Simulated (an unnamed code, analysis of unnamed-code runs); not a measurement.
# F_O under the (001) surface of Ba2ZrO4: energy against depth, part 2 of 2

Question: does neutral F_O prefer the (001) surface of Ba2ZrO4 or the inside, and by how much? The same defect is put at one site in each of several layers from the top towards the middle of one slab. Model: a cell of 56 host atoms with 1 O taken out and 1 F put in.

unnamed code; plane-wave PAW DFT, PBE; a slab with vacuum, neutral defects.

So far. Step 2 (The clean slab): On a dense mesh the slab's energy differs by under 1 meV an atom, so the sampling is kept; the layers are compared at one sampling, where most of this error should cancel, which was not tested. Step 3 (Does the supercell reconstruct?): Atoms end at most 0.37 Å from the small cell's positions: the larger cell lets the slab distort, and the defects are built on the new structure.

In doubt: warnings of the run leave room for a lower electronic state (step 4), so energies may not be the lowest and differences between runs may mislead.

## 4. The defect, layer by layer (continued)

Level of this step: plane-wave PAW DFT, PBE, periodic cell with vacuum; relaxation of a neutral defect in a slab; PAW set soft_1 (unnamed code).

The steps of the relaxation:

```csv
step,energy less that of the first step (eV),largest force component (eV/Å)
1,0.0000,4.0565
2,-1.1240,0.9450
3,-1.4286,0.5588
4,-1.3721,0.5228
5,-1.4703,0.1608
6,-1.4785,0.1456
7,-1.4840,0.0409
8,-1.4845,0.0327
9,-1.4854,0.0227
```

Relaxation step 4 was tried and not accepted.

The atoms that moved most (Å, from the sites as typed, ahead of the random displacement, the mean shift of all atoms taken out):

```csv
atom,dx,dy,dz,length
Zr5,-0.003,0.005,-0.162,0.162
Ba1,-0.079,-0.101,0.002,0.128
O10,0.023,-0.103,0.072,0.128
O23,-0.090,-0.031,0.085,0.128
O38,-0.029,0.080,0.076,0.114
Ba29,0.048,-0.102,0.007,0.113
O52,-0.002,-0.095,0.000,0.095
F8,-0.001,-0.010,0.092,0.092
```

Neighbours of F8 at the end:

```csv
atom,distance (Å)
Zr5,2.340
Ba1,2.796
Ba29,2.798
O9,2.941
O10,2.952
O38,2.956
O23,3.017
Ba15,3.286
Ba43,3.296
```

All relaxations:

```csv
layer,depth (Å),moment (μB),outcome,structures computed,largest displacement from the input (Å),time
1,0.00,1,converged,9,0.16,25 s
2,1.85,1,converged,7,0.19,19 s
3,4.21,1,converged,8,0.21,25 s
```

The relaxation ends 27 meV an atom lower than the displaced start, with a largest force component of 0.023 eV/Å.

## 5. Energies and states

Single points on the relaxed structures give the energies, all at one sampling, and show where the defect's states lie.

Input file layer1_M1.point.pbe/input.yaml:

```yaml
crystal:
  lattice:
    - [8.407086, 0.0, 0.0]
    - [0.0, 8.407086, 0.0]
    - [0.0, 0.0, 24.0]
  atoms:
    - { symbol: Ba, position: [0.25713535, 0.23694646, 0.72463052] }
    - { symbol: Ba, position: [0.5004784, 0.51056112, 0.27340168] }
[... 2 atom lines left out ...]
    - { symbol: Zr, position: [0.50081152, 0.50041795, 0.63530441] }
[... 2 atom lines left out ...]
    - { symbol: F, position: [0.50033386, 0.46289391, 0.73192314] }
    - { symbol: O, position: [0.50154189, 0.25187363, 0.63418983] }
    - { symbol: O, position: [0.25391251, 0.49698736, 0.64510944] }
[... 18 atom lines left out ...]
    - { symbol: Ba, position: [0.74380978, 0.23688686, 0.72462348] }
[... 26 atom lines left out ...]
    - { symbol: O, position: [1.00062611, 0.73616741, 0.34885027] }
basis:
  ecutwfc: 420
  xc_grid: 2
hamiltonian:
  xc: pbe
  pseudopotentials: { kind: paw, paw: { folder: soft_1 } }
kpoints:
  mp_grid: { grid: [2, 2, 1] }
magnetization:
  spin_polarized: true
  initial_magnetization: 1
  spin_locking: { lock_magnetization: hard }
scf:
  occupations: { method: fermi_dirac, width: 0.01 }
  max_iter: 100
output:
  forces: true
  eigenvalues: true
  eigenstates: { localisation: true }
  populations: true
  write_density: true
  write_potential: true
  volumetric_format: npy
checkpoint:
  write: "../layer1_M1.point.pbe.run"
  compress: false
  write_wavefunctions: false
  write_every: 100000
```

Run with:

```console
$ dft run input.yaml --threads 32 --pin off --max-ram 84787MiB --backend cuda --events-out ev --progress --plain --runs-dir out --max-vram 78GiB
```

Log:

```text
[...]
Crystal: 56 atoms, lattice volume = 1696.298 Å³
Basis set: ecut = 420 eV, 33125 PW (Γ), exchange–correlation on 120×120×324 points (8 copies of the dense FFT grid, shifted against one another)
Bands: 281, of which v1, the nominal top of the filled ones, is band 225 counted from 1 (224 counted from 0)
[...]
spin=Collinear: LDOS preconditioning applied to the charge; magnetization (m = ρ↑ − ρ↓) channel mixes plain (no charge-response kernel on spin).
[...]
SCF iter   4: F=—  HF=-147154.848734 eV  |F-HF|=—  |Δ(HF+E_count)|=   2.10e-1  Δρ=3.53e-3 (↑3.53e-3 ↓3.28e-3)  dr2=1.78e0  dr2_m=3.01e-3  M=1.000 μB ∫|m|=1.088 μB  β_m=0.51  ethr=7.47e-4  ⟨swp⟩=5.0  H [...]
SCF iter   5: F=—  HF=-147155.076801 eV  |F-HF|=—  |Δ(HF+E_count)|=   2.28e-1  Δρ=1.82e-3 (↑1.82e-3 ↓1.51e-3)  dr2=1.78e0  dr2_m=3.25e-3  M=1.000 μB ∫|m|=1.092 μB  β_m=0.39  ethr=3.97e-4  ⟨swp⟩=6.5  H [...]
[...]
SCF 1 converged in 24 iterations: F = -147154.858755 eV  dr2 = 2.72e-8
[...]
SCF converged after 24 iterations
[...]
--- Löwdin populations: 56 sites ---
[...]
spilling = 0.013619 (of n_electrons = 449.000000)
[...]
```

The job ended after 9.4 s (1 × NVIDIA GB200 with 32 threads of Arm Neoverse V2, shared host; peak memory 2.9 GiB).

States next to the filling edge at the first k-point, on the run's own zero (eigenstates.tsv). The participation number counts the atoms that a state is spread over, of 56; bands count from 0.

```csv
spin,band,energy (eV),occupation,participation,largest share on,share
down,218,2.905,1.00,13.9,O49,0.13
down,219,2.914,1.00,19.7,O35,0.10
down,220,2.920,1.00,12.3,O21,0.15
down,221,2.928,1.00,13.5,O40,0.11
down,222,2.936,1.00,13.6,O49,0.11
down,223,2.983,1.00,12.3,O42,0.14
down,224,6.078,0.00,12.6,F8,0.13
down,225,6.173,0.00,12.6,Ba44,0.11
down,226,6.230,0.00,9.9,Zr47,0.15
down,227,6.315,0.00,9.8,Zr6,0.15
down,228,6.817,0.00,23.1,Ba4,0.08
up,221,2.927,1.00,13.4,O40,0.11
up,222,2.933,1.00,13.5,O49,0.11
up,223,2.980,1.00,12.3,O42,0.14
up,224,5.879,1.00,9.2,F8,0.17
up,225,6.089,1.00,9.9,Ba44,0.13
up,226,6.122,1.00,9.8,Zr47,0.16
up,227,6.315,0.00,9.9,Zr6,0.15
up,228,6.816,0.00,23.2,Ba4,0.08
up,229,7.099,0.00,22.2,Zr5,0.10
up,230,7.108,0.00,29.8,Zr5,0.09
up,231,7.342,0.00,19.9,Ba15,0.10
```

The atoms' spheres hold 0.12 of the 1 μB, none over 0.03 μB.

Against the clean slab and O (O2 molecule) and F (F2 molecule):

```csv
layer,depth (Å),total moment (μB),formation energy (eV),against the deepest layer (eV)
1,0.00,1,-0.41,-0.20
2,1.85,1,0.53,0.74
3,4.21,1,-0.21,0.00
```

## 6. Results

| Property | Result |
| --- | --- |
| highest less deepest of the layers obtained (PBE) | -0.20 eV |
| layer of the lowest energy (PBE) | 1 |

In words: Under PBE F_O is 0.20 eV lower in layer 1 than in layer 3, 4.2 Å down, so it segregates to the surface. At 600 K the Boltzmann factor between the best layer and the deepest is about 47 a site, entropy of vibration left out. The two deepest layers differ by 0.74 eV, so it has not levelled off: the slab is too thin, or the sites are unlike. In layer 2 the held moment leaves filled levels above empty ones of the other spin, so that state is a constrained one and its energy an upper bound. The clean slab's gap at this sampling is 2.76 eV. Limits: neutral states alone; one site a layer, which need not be the same crystallographic site in every layer, at most four layers; one defect on one side of the slab, 8.4 Å from its images and with no dipole correction; the deepest layer of so thin a slab is not yet bulk, and the thickness was not varied; the in-plane lattice is the database's, not relaxed here; no adsorbates, no temperature.

[Logs are printed without paths, hosts, clocks, repeated set-up lines and the standing remarks that a program may print on its own settings, such as how far it seeks lower states.]

[Hosts, paths, dates, database ids (printed as entryN), source tags and the programs' standing remarks are cut or masked in the printed files.]

[Maps of the electrostatic potential energy from the unnamed code leave out the sawtooth potential of an applied field or a dipole correction, so their vacuum need not be flat.]
